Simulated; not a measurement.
# Nb_Al in AlN (F-43m), charge 0, part 2 of 2

How does the lattice of AlN (F-43m) respond to Nb_Al at charge 0, and which states lie at the filling edge? The model is a cell of 54 host atoms with 1 Al taken out and 1 Nb put in.

Plane-wave PAW DFT, r2SCAN; relaxation and single points of a defect supercell.

So far: The starting structure; Geometry, r2SCAN.

## 3. Levels and charges at this geometry

Level of this step: plane-wave PAW DFT, r2SCAN; single point of a neutral defect supercell on the structure relaxed with r2SCAN; PAW set soft_1.

Defect states can disperse in a cell of this size, so the energy is taken again at a 2×2×2 shifted mesh, on the relaxed structure. This run also reports how far each state near the gap is spread.

The sampling is now a 2×2×2 shifted mesh.

Input file q0.point/input.yaml:

```yaml
crystal:
  checkpoint: "../q0.relax.run"
  host: checkpoint
basis:
  ecutwfc: 500
  xc_grid: 2
hamiltonian:
  xc: r2scan
  pseudopotentials: { kind: paw, paw: { folder: soft_1 } }
kpoints:
  mp_grid: { grid: [2, 2, 2], shift: [0.5, 0.5, 0.5] }
scf:
  occupations: { method: fermi_dirac, width: 0.01 }
  max_iter: 80
output:
  forces: true
  eigenvalues: true
  charged_corrections:
    epsilon: 4.64
    static_epsilon: 8.51
    defect_position: [0.333333, 0.666667, 0.666667]
  eigenstates: { localisation: true }
  populations: true
  band_densities: [{ bands: [v1, v1] }, { bands: [c1, c1] }]
  write_density: true
  write_potential: true
  volumetric_format: npy
  elf: true
checkpoint:
  read: "../q0.relax.run"
  write: "../q0.point.run"
  compress: false
  write_wavefunctions: false
  write_every: 100000
```

On the command line:

```
dft run input.yaml --threads 4 --pin off --max-ram 7536MiB --backend cpu --events-out ev --progress --plain --runs-dir out
```

Numbers of over 12 decimals in the logs are rounded to 6 here.

Output:

```text
[...]
crystal.checkpoint: the structure is that of <dir>, a `relax` run, at its step 8: its result, under r2scan at a charge of 0 e; 54 atoms read, 0 with a starting moment; crystal.structure_sha256 for this input is
[...]
Crystal: 54 atoms, lattice volume = 563.102 Å³
Basis set: ecut = 500 eV, 14331 PW (Γ), exchange–correlation on 144×144×144 points (8 copies of the dense FFT grid, shifted against one another)
Bands: 167, of which v1, the nominal top of the filled ones, is band 113 counted from 1 (112 counted from 0)
Symmetry: 1 space group operations
[...]
k-points: 4 of 8 (time reversal used)
[...]
Stability of the state it starts from, as read at its close in the unpolarized treatment: not read negative (Ritz values of 1 − χ₀K, real part plus size of imaginary part, from 0.97 to 1.2, by its mixing steps under no symmetry)
[...]
SCF iter   8: F=-29086.208357 eV  HF=-29086.208357 eV  |F-HF|=3.24e-9  |Δ(HF+E_count)|=   8.35e-9  Δρ=1.43e-6  dr2=1.12e-8  dr2_τ=1.72e-9  ethr=4.42e-11  ⟨swp⟩=12.8  Hψ=4124  notcnv=0
SCF 1 converged in 8 iterations: F = -29086.208357 eV  dr2 = 1.12e-8
[...]
SCF converged after 8 iterations
Free energy (F): -29086.208357 eV
[...]
Internal energy: -29086.208357 eV  (E = F + TS)
E sigma→0 (E₀):  -29086.208357 eV
Fermi energy:    10.811359 eV
[...]
--- Forces (eV/Å), atoms counted from 1 ---
  atom   1  Al     0.01848941     0.09680388     0.00298757
  atom   2  N     -0.03127084    -0.06070964    -0.03736720
  [... 2 atoms left out ...]
  atom   5  Al     0.03251256     0.00981356    -0.05857502
  [... 7 atoms left out ...]
  atom  13  Al     0.00973437     0.02998585     0.03834502
  [... 3 atoms left out ...]
  atom  17  Al     0.04306721     0.05657947     0.08699271
  atom  18  N     -0.02654701    -0.19494526     0.00262867
  [... 10 atoms left out ...]
  atom  29  Al     0.05272369     0.04934650     0.08103477
  atom  30  N     -0.18744596    -0.01894252    -0.00443833
  [... 3 atoms left out ...]
  atom  34  N     -0.08396019    -0.09277556    -0.08406993
  atom  35  Nb     0.24268004     0.23070012    -0.00878802
  atom  36  N     -0.05019185    -0.05323417    -0.02163923
  [... 10 atoms left out ...]
  atom  47  Al     0.00611236     0.02337450    -0.05495438
  [... 7 atoms left out ...]
  max |Σ_I F_I| component: 6.34e-3 eV/Å
--- Band table (eV) ---
[...]
[... further k-points left out ...]
--- Löwdin populations: 54 sites ---
  site symbol       q [e]
     0     Al      1.8896
     1      N      6.0465
  [... 2 atoms left out ...]
     4     Al      1.9232
  [... 7 atoms left out ...]
    12     Al      1.9012
  [... 3 atoms left out ...]
    16     Al      1.9006
    17      N      5.9545
  [... 10 atoms left out ...]
    28     Al      1.9006
    29      N      5.9545
  [... 3 atoms left out ...]
    33      N      5.8814
    34     Nb     12.0560
    35      N      5.8889
  [... 10 atoms left out ...]
    46     Al      1.9230
  [... 7 atoms left out ...]
  spilling = 0.007888 (of n_electrons = 226.000000)
--- Band densities, each state counted as filled ---
  window                                       electrons  max residual (eV)  cut levels
  bands: [v1, v1]                               2.000000             2.4e-9           0
  bands: [c1, c1]                               2.000000             1.6e-4           0
```

It took 50 s on 4 threads of Arm Neoverse V1, shared host; peak memory 2.6 GiB; 3.2 min of CPU time.

The column dr2 measures how far the density is from self-consistency, as an energy; F and HF (Harris–Foulkes) agree once it is small.

Under r2SCAN at a 2×2×2 shifted mesh the largest force component on this structure is 0.24 eV/Å, so it isn't at rest in these settings.

From eigenstates.tsv, first k-point; energies on the run's zero. The participation number counts the atoms that a state is spread over, of 54; bands count from 0.

| spin | band | energy (eV) | occupation | participation | largest share on | share |
| --- | --- | --- | --- | --- | --- | --- |
| both | 107 | 6.722 | 2.00 | 24.5 | N42 | 0.12 |
| both | 108 | 6.797 | 2.00 | 27.8 | N42 | 0.09 |
| both | 109 | 6.801 | 2.00 | 25.3 | N42 | 0.09 |
| both | 110 | 6.978 | 2.00 | 27.4 | N42 | 0.08 |
| both | 111 | 6.994 | 2.00 | 27.2 | N42 | 0.07 |
| both | 112 | 10.359 | 2.00 | 4.2 | Nb35 | 0.47 |
| both | 113 | 11.321 | 0.00 | 4.1 | Nb35 | 0.48 |
| both | 114 | 11.608 | 0.00 | 5.5 | Nb35 | 0.41 |
| both | 115 | 11.711 | 0.00 | 10.6 | Nb35 | 0.27 |
| both | 116 | 11.907 | 0.00 | 7.9 | Nb35 | 0.33 |
| both | 117 | 12.290 | 0.00 | 48.1 | Al15 | 0.03 |

Under r2SCAN at the first k-point of a 2×2×2 shifted mesh, the highest filled state is spread over 4 of 54 atoms, and the lowest empty one, 0.96 eV above it, is spread over 4 of 54 atoms.

Valence electrons by atom (Löwdin), nearest atoms first, with the excess over far atoms of the same element, which can also hold differences between inequivalent host sites (the log counts sites from 0):

| atom | distance from the centre (Å) | electrons | excess |
| --- | --- | --- | --- |
| Nb35 | 0.33 | 12.056 | - |
| N18 | 1.94 | 5.954 | -0.096 |
| N30 | 1.94 | 5.954 | -0.096 |
| N36 | 2.10 | 5.889 | -0.161 |
| N34 | 2.11 | 5.881 | -0.169 |
| Al5 | 3.02 | 1.923 | 0.035 |
| Al47 | 3.02 | 1.923 | 0.034 |
| Al17 | 3.09 | 1.901 | 0.012 |

Smooth density of the highest filled band in the ac plane at fractional y = 0.667, through the centre, with atoms of Al and Nb within 0.45 Å of it.

Values in Å⁻³, 13 rows by 16 columns, each cell a mean:
```
0.00 0.00 0.00 0.00 0.00 0.00 0.00 0.00 0.00 0.00 0.00 0.00 0.00 0.00 0.01 0.01
0.03 0.01 0.00 0.00 0.00 0.00 0.00 0.00 0.00 0.00 0.00 0.00 0.00 0.00 0.01 0.02
0.04 0.04 0.00 0.01 0.02 0.01 0.00 0.00 0.00 0.00 0.00 0.00 0.00 0.00 0.00 0.02
0.01 0.01 0.00 0.03 0.10 0.09 0.01 0.01 0.01 0.00 0.00 0.00 0.00 0.00 0.00 0.00
0.00 0.00 0.00 0.01 0.08 0.15 0.15 0.05 0.02 0.02 0.00 0.00 0.00 0.00 0.00 0.00
0.00 0.00 0.00 0.00 0.01 0.02 0.03 0.04 0.03 0.02 0.01 0.00 0.00 0.00 0.00 0.00
0.00 0.00 0.00 0.00 0.00 0.00 0.00 0.01 0.02 0.02 0.01 0.00 0.00 0.00 0.00 0.00
0.00 0.00 0.00 0.00 0.00 0.00 0.00 0.00 0.01 0.01 0.01 0.00 0.00 0.00 0.00 0.00
0.00 0.00 0.00 0.00 0.00 0.00 0.00 0.00 0.00 0.00 0.00 0.00 0.00 0.00 0.00 0.00
0.00 0.00 0.00 0.00 0.00 0.00 0.00 0.00 0.00 0.00 0.00 0.00 0.00 0.00 0.00 0.00
0.00 0.00 0.00 0.00 0.00 0.00 0.00 0.00 0.00 0.00 0.00 0.00 0.00 0.00 0.00 0.00
0.00 0.00 0.00 0.00 0.00 0.00 0.00 0.00 0.00 0.00 0.00 0.00 0.00 0.00 0.00 0.00
0.00 0.00 0.00 0.00 0.00 0.00 0.00 0.00 0.00 0.00 0.00 0.00 0.00 0.00 0.00 0.00
```
Columns run along a (9.3 Å), rows up along c (9.3 Å). Atoms in or near the plane, at fractional coordinates: Al at (0.00, 0.00), Al at (0.00, 0.33), Al at (0.00, 0.67), Al at (0.33, 0.01), Al at (0.33, 0.33), Nb at (0.36, 0.64), Al at (0.67, 0.00), Al at (0.68, 0.33), Al at (0.68, 0.67).

Smooth density of the lowest empty band in the ac plane at fractional y = 0.667, through the centre, with atoms of Al and Nb within 0.45 Å of it.

Ten steps, logarithmic in the rise over the least value, from '0' (0.00 Å⁻³) to '9' (0.19 Å⁻³), each cell a mean:
```
00112221001233221000000000
10112222101343332100000001
11112232211344432100000000
01122233211455543100000000
01332244321356554201100000
12453145434334554211110000
02342156668753233100110000
01222268889986431000000000
00112357899998653100000000
00112345589888765300111111
00012233348877765310111111
00011223224656665301110111
00001122212224555312210011
00000011111221344301210000
00010000001233222101110000
00011100001234431000110000
00011111001233432000111110
00011111000233333200011111
10011111000123332200001111
11011111000122222100000111
10000111000111222100100001
00000000000111111100110000
00001000000110000000010000
00011110001221110000000000
```
Columns run along a (9.3 Å), rows up along c (9.3 Å). Atoms in or near the plane, at fractional coordinates: Al at (0.00, 0.00), Al at (0.00, 0.33), Al at (0.00, 0.67), Al at (0.33, 0.01), Al at (0.33, 0.33), Nb at (0.36, 0.64), Al at (0.67, 0.00), Al at (0.68, 0.33), Al at (0.68, 0.67).

ELF in the ac plane at fractional y = 0.667, through the centre, with atoms of Al and Nb within 0.45 Å of it. It is the smooth field of the valence electrons, not physical close to the nuclei.

Ten even steps from '_' (0.02) to '@' (0.85), each cell a mean:
```
____..--==++--..______..--====::________::====--..__
------::........::----::..........::::::::........::
@@@@@@**--..__..==##%%%%**::____--**%%%%##==..__::**
@@@@@@@@##--____--##@@@@%%**--..--##@@@@@@%%==..::**
@@@@@@@@%%++..__..==%%@@@@%%**::::**@@@@@@@@%%==::++
##@@@@@@@@**::==++====##@@@@%%==..==%%@@@@@@@@##::::
::##@@@@@@**--**@@%%++--**%%%%++____==%%@@@@@@%%::__
....**%%%%++::**%%**##==::++**==______--##%%%%##::__
____..--==--..++%%++**%%--..--::________::==++==..__
------::....__..**%%##%%++..__..::::--::::........::
##@@%%**--..____..--++==::____..--**%%%%##==..__..==
%%@@@@@@##--....::--==--::......--**%%@@@@%%++....==
%%@@@@@@@@##--..==##%%%%##**==::--**%%@@@@@@%%==..==
**@@@@@@@@@@**..::##@@@@@@@@##--..==%%@@@@@@@@##::..
..##@@@@@@@@**____--%%@@@@@@%%++____++@@@@@@@@%%::__
....**%%%%%%**______--##%%%%%%++______==%%%%%%##::__
____..--==++--________::==++++--________::==++==..__
----::::..........::::::............::::::..........
%%@@%%**--..__::++%%%%##++::____::**%%%%##==..__..==
%%@@@@@@##--..::**%%@@@@%%**::__--##@@@@@@%%++....++
%%@@@@@@@@##--::++%%@@@@@@%%**..::##@@@@@@@@%%==..==
##@@@@@@@@@@++..::##@@@@@@@@%%--..==%%@@@@@@@@##::..
..##@@@@@@@@**____::%%@@@@@@@@==____++@@@@@@@@%%::__
....**%%%%%%**______::##%%%%%%==__..__==%%%%%%##::__
```
Columns run along a (9.3 Å), rows up along c (9.3 Å). Atoms in or near the plane, at fractional coordinates: Al at (0.00, 0.00), Al at (0.00, 0.33), Al at (0.00, 0.67), Al at (0.33, 0.01), Al at (0.33, 0.33), Nb at (0.36, 0.64), Al at (0.67, 0.00), Al at (0.68, 0.33), Al at (0.68, 0.67).

From the caveats of place-levels on the r2SCAN run of this state at a 2×2×2 shifted mesh, each cut to its opening words:

- charge 0: its alignment with the host at atomic sites is doubtful: the mean over the far sites moves by +0.0826 eV from their farther parts to their nearer, more than [...]
- charge 0: its displacements don't fall off away from the defect: farther atoms stand 0.017 Å off the host's places

## 4. Outcome

```json
{
 "charge": "0",
 "total moment": "none, the run has no spin polarisation",
 "energy over the lowest state of this charge, uncorrected": "0.24 eV",
 "energy gained in the first finished relaxation of this state as set up": "3.10 eV, from the randomly displaced start",
 "largest displacement from the ideal sites": "0.32 Å",
 "neighbours of Nb35": "N 1.93, N 1.94, N 2.15, N 2.15, Al 2.94, Al 2.94, Al 2.95, Al 2.95 Å",
 "move of Nb35 off its site": "0.32 Å",
 "highest filled state at the first k-point": "spread over 4 of 54 atoms",
 "lowest empty state at the first k-point": "0.96 eV above it, spread over 4 of 54 atoms"
}
```

In words: At charge 0 the cell relaxes by 3.10 eV from its start (a figure that depends in part on that start) in its first finished relaxation; after the last one (r2SCAN) atoms stand up to 0.32 Å from the ideal sites; at the first k-point the highest filled state is spread over 4 of 54 atoms and the lowest empty one lies 0.96 eV above it. place-levels (r2SCAN) holds charge 0 at 2 μB (lowest) and 0 μB (0.24 eV over the lowest), and puts (+1/0) at 3.38 eV and (0/−1) at 3.96 eV above the valence top, with a gap of 3.92 eV. Another run of this charge, with another spin or start, lies 0.24 eV lower under r2SCAN at a 2×2×2 shifted mesh, so this is not the ground state. The energy fell by 3.099 eV from the randomly displaced start; against the sites as typed, Nb35 ends farthest off, by 0.32 Å, once the mean shift is taken out. Limits: r2SCAN makes the gap too small and tends to spread out bound carriers; force components of up to 0.24 eV/Å remain in a run at the final settings.

[Logs are printed without paths, hosts, clocks, repeated set-up lines and the standing remarks that a program may print on its own settings, such as how far it seeks lower states.]

[Hosts, paths, dates, database ids (printed as entryN), source tags and the programs' standing remarks are cut or masked in the printed files.]

[A defect's name tells the site on which it was built; relaxed atoms can leave that site.]

[For some hosts the program warned that the k-mesh of the response run may be too coarse for force constants and the static dielectric constant; such warnings are not shown here.]
